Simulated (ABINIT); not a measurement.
**Te2W (P6_3/mmc): G0W0 in ABINIT against the exchange cutoff**

Aim: move the exchange cutoff of a G0W0 run on Te2W (P6_3/mmc) over a wide range.

Calculated with ABINIT 10.8.3; PBEsol and many-body steps on it, plane waves.

**1. The starting structure**

The structure is hexagonal, space group P6_3/mmc (No. 194). The conventional cell has a = 3.562 Å, b = 3.562 Å, c = 14.847 Å, α = 90.00°, β = 90.00°, γ = 120.00°. Te has 3 W at 2.73 Å nearest. W has 6 Te at 2.73 Å nearest. Farther neighbours and most contacts between anions are not listed.

The cell and positions are those that the Materials Project relaxed with its own functionals (PBE, PBE+U or r2SCAN), kept fixed. Spin-orbit coupling is left out unless a step names it.

**2. Screening, 3×3×1 mesh, 139 bands, screening to 106.1 eV**

This step: ABINIT 10.8.3; RPA screening on PBEsol, plane waves, norm-conserving pseudopotentials.

The RPA dielectric matrix is built and inverted for each q.

Input file run.abi:

```
acell 3*1.0 Angstrom
rprim 
  3.561546647824 -0.000000000006 0.000000000000
  -1.780773323907 3.084389873782 0.000000000000
  0.000000000000 0.000000000000 14.847225700000
ntypat 2
znucl 52 74
natom 6
typat 1 1 1 1 2 2
xred 
  0.333333333333 0.666666666667 0.870815100000
  0.666666666667 0.333333333333 0.129184900000
  0.666666666667 0.333333333333 0.370815100000
  0.333333333333 0.666666666667 0.629184900000
  0.333333333333 0.666666666667 0.250000000000
  0.666666666667 0.333333333333 0.750000000000
pp_dirpath "pseudos"
pseudos "Te.upf, W.upf"
ecut 34
ngkpt 3 3 1
nshiftk 1
shiftk 0 0 0
kptopt 1
chksymbreak 0
istwfk *1
occopt 1
irdwfk 1
optdriver 3
nband 139
ecuteps 3.9
inclvkb 2
awtr 1
symchi 1
indata_prefix "in"
outdata_prefix "out"
tmpdata_prefix "tmp"
```

Started as:

```sh
OMP_NUM_THREADS=1 mpirun -n 4 abinit run.abi > log
```

The log of the run:

```text
.Version 10.8.3 of ABINIT. v10.8.2 released Aug 2026.

 Symmetries : space group P6_3/m m c (#194); Bravais hP (primitive hexag.)
[... echo of the input left out ...]
== DATASET  1 ==================================================================
-   mpi_nproc: 4, omp_nthreads: 1 (-1 if OMP is not activated)

--- !DatasetInfo
iteration_state: {dtset: 1, }
dimensions: {natom: 6, nkpt: 3, mband: 139, nsppol: 1, nspinor: 1, nspden: 1, mpw: 10443, }
cutoff_energies: {ecut:  34.0, pawecutdg:  -1.0, }
electrons: {nelect:   9.20000000E+01, charge:   0.00000000E+00, occopt:   1.00000000E+00, tsmear:   1.00000000E-02, }

 SCREENING: Calculation of the susceptibility and dielectric matrices

 Based on a program developped by R.W. Godby, V. Olevano, G. Onida, and L. Reining.
 Incorporated in ABINIT by V. Olevano, G.-M. Rignanese, and M. Torrent.
.Using double precision arithmetic ; gwpc =  8

[... cell and pseudopotentials left out ...]
--------------------------------------------------------------------------------

 ==== K-mesh for the wavefunctions ====
 Number of points in the irreducible wedge :     3
[... list of points left out ...]
 Together with 24 symmetry operations and time-reversal symmetry
 yields     9 points in the full Brillouin Zone.

 ==== Q-mesh for the screening function ====
 Number of points in the irreducible wedge :     3
[... list of points left out ...]
 Together with 24 symmetry operations and time-reversal symmetry
 yields     9 points in the full Brillouin Zone.

 setmesh: FFT mesh size selected  =    24x   24x  100
          total number of points  =        57600

 vcoul_init : cutoff-mode = AUXILIARY_FUNCTION
 q-points for optical limit:   1
     1)      0.000010    0.000020    0.000030

- screening: taking advantage of time-reversal symmetry
- Maximum band index for partially occupied states nbvw = 46
- Remaining bands to be divided among processors   nbcw = 93
- Number of bands treated by each node ~23

 Number of electrons calculated from density =   92.0000; Expected =   92.0000
 average of density, n =  0.083587
 r_s =    1.4188
 omega_plasma =   27.8885 [eV]

 calculating chi0 at frequencies [eV] :
  1    0.000000E+00    0.000000E+00
  2    0.000000E+00    2.788846E+01

--------------------------------------------------------------------------------
  q-point number  1        q = ( 0.000000, 0.000000, 0.000000) [r.l.u.]
--------------------------------------------------------------------------------
[... chi0 elements left out ...]
 For q-point:  0.000010 0.000020 0.000030
  dielectric constant =  27.6034
  dielectric constant without local fields =  32.0071

  Average fulfillment of the sum rule on Im[epsilon] for q-point    1 :     59.87  [%]
[... wings left out ...]
  q-point number  2        q = ( 0.333333, 0.000000, 0.000000) [r.l.u.]
--------------------------------------------------------------------------------
[... chi0 elements left out ...]
  Average fulfillment of the sum rule on Im[epsilon] for q-point    2 :     54.65  [%]

 [... 1 further q-points ...]
```

Elapsed: 31 s, on 4 MPI ranks of AMD EPYC 9R45, shared host; peak memory 1.7 GiB; 2.1 min of CPU time.

This step gave:

```
ε∞ with local fields, on this mesh, along the program's q direction : 27.60
the same without local fields                                       : 32.01
plasma frequency                                                    : 27.89 eV
plane waves in the screening matrix                                 : 367
```

Local fields lower ε∞ by 14 %. On a Γ-centred mesh this coarse the value itself is usually too large, while a short band sum pulls it down.

**3. 3.4 Ha**

This step: G0W0 on PBEsol, plane waves, norm-conserving pseudopotentials.

run.abi, as its differences from that of step 2:

```diff
@@ -27,8 +27,17 @@
 irdwfk 1
-optdriver 3
+optdriver 4
 nband 139
+gwcalctyp 0
+ecutsigx 3.4
+symsigma 1
+nkptgw 2
+kptgw 
+  0.3333333333 0.3333333333 0.0000000000
+  0.0000000000 0.0000000000 0.0000000000
+bdgw 
+  45 48
+  45 48
 ecuteps 3.9
-inclvkb 2
-awtr 1
-symchi 1
+irdscr 1
+ppmodel 1
 indata_prefix "in"
```

The log of the run:

```text
.Version 10.8.3 of ABINIT. v10.8.2 released Aug 2026.

 Symmetries : space group P6_3/m m c (#194); Bravais hP (primitive hexag.)
[... echo of the input left out ...]
== DATASET  1 ==================================================================
-   mpi_nproc: 4, omp_nthreads: 1 (-1 if OMP is not activated)

--- !DatasetInfo
iteration_state: {dtset: 1, }
dimensions: {natom: 6, nkpt: 3, mband: 139, nsppol: 1, nspinor: 1, nspden: 1, mpw: 10443, }
cutoff_energies: {ecut:  34.0, pawecutdg:  -1.0, }
electrons: {nelect:   9.20000000E+01, charge:   0.00000000E+00, occopt:   1.00000000E+00, tsmear:   1.00000000E-02, }

 SIGMA: Calculation of the GW corrections

 Based on a program developped by R.W. Godby, V. Olevano, G. Onida, and L. Reining.
 Incorporated in ABINIT by V. Olevano, G.-M. Rignanese, and M. Torrent.
.Using double precision arithmetic ; gwpc =  8

[... cell and pseudopotentials left out ...]
--------------------------------------------------------------------------------

 ==== K-mesh for the wavefunctions ====
 Number of points in the irreducible wedge :     3
[... list of points left out ...]
 Together with 24 symmetry operations and time-reversal symmetry
 yields     9 points in the full Brillouin Zone.

 ==== Q-mesh for screening function ====
 Number of points in the irreducible wedge :     3
[... list of points left out ...]
 Together with 24 symmetry operations and time-reversal symmetry
 yields     9 points in the full Brillouin Zone.

 vcoul_init : cutoff-mode = AUXILIARY_FUNCTION
 q-points for optical limit:   1
     1)      0.000010    0.000020    0.000030
 setmesh: FFT mesh size selected  =    24x   24x  100
          total number of points  =        57600

 Number of electrons calculated from density =   92.0000; Expected =   92.0000
 average of density, n =  0.083587
 r_s =    1.4188
 omega_plasma =   27.8885 [eV]

 === KS Band Gaps ===
  >>>> For spin  1
   Minimum direct gap =   0.9399 [eV], located at k-point      :   0.3333  0.3333  0.0000
   Fundamental gap    =   0.9399 [eV], Top of valence bands at :   0.3333  0.3333  0.0000
                                       Bottom of conduction at :   0.3333  0.3333  0.0000
 SIGMA fundamental parameters:
 PLASMON POLE MODEL  1
 number of plane-waves for SigmaX                  329
 number of plane-waves for SigmaC and W            329
 number of plane-waves for wavefunctions         10399
 number of bands                                   139
 number of independent spin polarizations            1
 number of spinorial components                      1
 number of k-points in IBZ                           3
 number of q-points in IBZ                           3
 number of symmetry operations                      24
 number of k-points in BZ                            9
 number of q-points in BZ                            9
 number of frequencies for dSigma/dE                 9
 frequency step for dSigma/dE [eV]                0.25
 number of omega for Sigma on real axis              0
 max omega for Sigma on real axis  [eV]           0.00
 zcut for avoiding poles [eV]                     0.10

 EPSILON^-1 parameters (SCR file):
 dimension of the eps^-1 matrix on file            367
 dimension of the eps^-1 matrix used               329
 number of plane-waves for wavefunctions         10399
 number of bands                                   139
 number of q-points in IBZ                           3
 number of frequencies                               2
 number of real frequencies                          1
 number of imag frequencies                          1

 matrix elements of self-energy operator (all in [eV])

 Perturbative Calculation

--- !SelfEnergy_ee
iteration_state: {dtset: 1, }
kpoint     : [   0.333,    0.333,    0.000, ]
spin       : 1
KS_gap     :    0.940
QP_gap     :    1.712
Delta_QP_KS:    0.772
data: !SigmaeeData |
     Band     E0 <VxcDFT>   SigX SigC(E0)      Z dSigC/dE  Sig(E)    E-E0       E
       45   7.170 -14.377 -13.990   1.497   0.777  -0.287 -12.913   1.465   8.634
       46   7.325 -14.879 -14.365   1.507   0.776  -0.288 -13.310   1.569   8.894
       47   8.264 -15.555  -8.922  -3.601   0.772  -0.295 -13.214   2.341  10.606
       48   8.264 -15.555  -8.922  -3.601   0.772  -0.295 -13.214   2.341  10.606

--- !SelfEnergy_ee
iteration_state: {dtset: 1, }
kpoint     : [   0.000,    0.000,    0.000, ]
spin       : 1
KS_gap     :    3.025
QP_gap     :    2.632
Delta_QP_KS:   -0.393
data: !SigmaeeData |
     Band     E0 <VxcDFT>   SigX SigC(E0)      Z dSigC/dE  Sig(E)    E-E0       E
       45   6.480 -13.801 -13.384   1.314   0.780  -0.283 -12.452   1.349   7.829
       46   7.256 -15.013 -14.090   1.133   0.779  -0.284 -13.411   1.602   8.858
       47  10.281 -13.981  -9.343  -3.115   0.794  -0.260 -12.772   1.209  11.489
       48  10.281 -13.981  -9.343  -3.115   0.794  -0.260 -12.772   1.209  11.489

== END DATASET(S) ==============================================================
================================================================================

 -outvars: echo values of variables after computation  --------
           etotal      0.0000000000E+00
            nband         139
             nkpt           3
          spgroup         194
 [... the other variables as echoed above ...]

 Calculation completed.
```

Elapsed: 8.1 s, on 4 MPI ranks; peak memory 1 GiB; 31 s of CPU time.

This step gave:

- G0W0 gap on the points computed: 1.712 eV
- starting gap on the mesh: 0.9399 eV
- k of the valence top: 0.3333, 0.3333, 0
- k of the conduction bottom: 0.3333, 0.3333, 0
- Z at the valence top: 0.776
- Z at the conduction bottom: 0.772
- least direct G0W0 gap on the computed points: 1.712 eV

**4. 6.8 Ha**

run.abi, as its differences from that of step 3:

```diff
@@ -30,3 +30,3 @@
 gwcalctyp 0
-ecutsigx 3.4
+ecutsigx 6.8
 symsigma 1
```

The log of the run:

```text
.Version 10.8.3 of ABINIT. v10.8.2 released Aug 2026.

 Symmetries : space group P6_3/m m c (#194); Bravais hP (primitive hexag.)
[... echo of the input left out ...]
== DATASET  1 ==================================================================
-   mpi_nproc: 4, omp_nthreads: 1 (-1 if OMP is not activated)

--- !DatasetInfo
iteration_state: {dtset: 1, }
dimensions: {natom: 6, nkpt: 3, mband: 139, nsppol: 1, nspinor: 1, nspden: 1, mpw: 10443, }
cutoff_energies: {ecut:  34.0, pawecutdg:  -1.0, }
electrons: {nelect:   9.20000000E+01, charge:   0.00000000E+00, occopt:   1.00000000E+00, tsmear:   1.00000000E-02, }

 SIGMA: Calculation of the GW corrections

 Based on a program developped by R.W. Godby, V. Olevano, G. Onida, and L. Reining.
 Incorporated in ABINIT by V. Olevano, G.-M. Rignanese, and M. Torrent.
.Using double precision arithmetic ; gwpc =  8

[... cell and pseudopotentials left out ...]
--------------------------------------------------------------------------------

 ==== K-mesh for the wavefunctions ====
 Number of points in the irreducible wedge :     3
[... list of points left out ...]
 Together with 24 symmetry operations and time-reversal symmetry
 yields     9 points in the full Brillouin Zone.

 ==== Q-mesh for screening function ====
 Number of points in the irreducible wedge :     3
[... list of points left out ...]
 Together with 24 symmetry operations and time-reversal symmetry
 yields     9 points in the full Brillouin Zone.

 vcoul_init : cutoff-mode = AUXILIARY_FUNCTION
 q-points for optical limit:   1
     1)      0.000010    0.000020    0.000030
 setmesh: FFT mesh size selected  =    24x   24x  108
          total number of points  =        62208

 Number of electrons calculated from density =   92.0000; Expected =   92.0000
[...]
number of omega for Sigma on real axis              0
 max omega for Sigma on real axis  [eV]           0.00
 zcut for avoiding poles [eV]                     0.10

 EPSILON^-1 parameters (SCR file):
 dimension of the eps^-1 matrix on file            367
 dimension of the eps^-1 matrix used               367
 number of plane-waves for wavefunctions         10399
 number of bands                                   139
 number of q-points in IBZ                           3
 number of frequencies                               2
 number of real frequencies                          1
 number of imag frequencies                          1

 matrix elements of self-energy operator (all in [eV])

 Perturbative Calculation

--- !SelfEnergy_ee
iteration_state: {dtset: 1, }
kpoint     : [   0.333,    0.333,    0.000, ]
spin       : 1
KS_gap     :    0.940
QP_gap     :    1.606
Delta_QP_KS:    0.666
data: !SigmaeeData |
     Band     E0 <VxcDFT>   SigX SigC(E0)      Z dSigC/dE  Sig(E)    E-E0       E
       45   7.170 -14.377 -14.954   1.494   0.777  -0.287 -13.664   0.713   7.883
       46   7.325 -14.879 -15.390   1.504   0.776  -0.289 -14.109   0.770   8.095
       47   8.264 -15.555 -10.098  -3.596   0.772  -0.296 -14.119   1.436   9.701
[...]
--- !SelfEnergy_ee
iteration_state: {dtset: 1, }
kpoint     : [   0.000,    0.000,    0.000, ]
spin       : 1
KS_gap     :    3.025
QP_gap     :    2.869
Delta_QP_KS:   -0.156
data: !SigmaeeData |
     Band     E0 <VxcDFT>   SigX SigC(E0)      Z dSigC/dE  Sig(E)    E-E0       E
[...]
47  10.281 -13.981 -10.068  -3.114   0.793  -0.260 -13.347   0.634  10.914
       48  10.281 -13.981 -10.068  -3.114   0.793  -0.260 -13.347   0.634  10.914

== END DATASET(S) ==============================================================
================================================================================

 -outvars: echo values of variables after computation  --------
           etotal      0.0000000000E+00
            nband         139
             nkpt           3
          spgroup         194
 [... the other variables as echoed above ...]

 Calculation completed.
```

It took 8.8 s on 4 MPI ranks; peak memory 1.1 GiB.

This step gave:

```yaml
g0w0_gap_on_the_points_computed: 1.606 eV
starting_gap_on_the_mesh: 0.9399 eV
k_of_the_valence_top: 0.3333, 0.3333, 0
k_of_the_conduction_bottom: 0.3333, 0.3333, 0
z_at_the_valence_top: 0.776
z_at_the_conduction_bottom: 0.772
least_direct_g0w0_gap_on_the_computed_points: 1.606 eV
```

(Part 1 of 2 ends here.)

[Paths, hosts, dates, memory and timing lines, banners, echoed tables and standing remarks are left out of the program output.]

[Logs are printed without paths, hosts, clocks, repeated set-up lines and the standing remarks that a program may print on its own settings, such as how far it seeks lower states.]

[Runs of the session that timed out or met a known fault of the program may be left out.]

[Hosts, paths, dates, database ids (printed as entryN), source tags and the programs' standing remarks are cut or masked in the printed files.]

[G0W0 gaps are taken among the corrected bands and points alone; a level outside them can change the order at an edge.]

[Where the unnamed code stands beside ABINIT at settings called matched, ABINIT's density can come from a denser mesh and the files from another edition; pairs whose starting gaps differed by over 0.03 eV were left out, so agreement reads better than it is.]
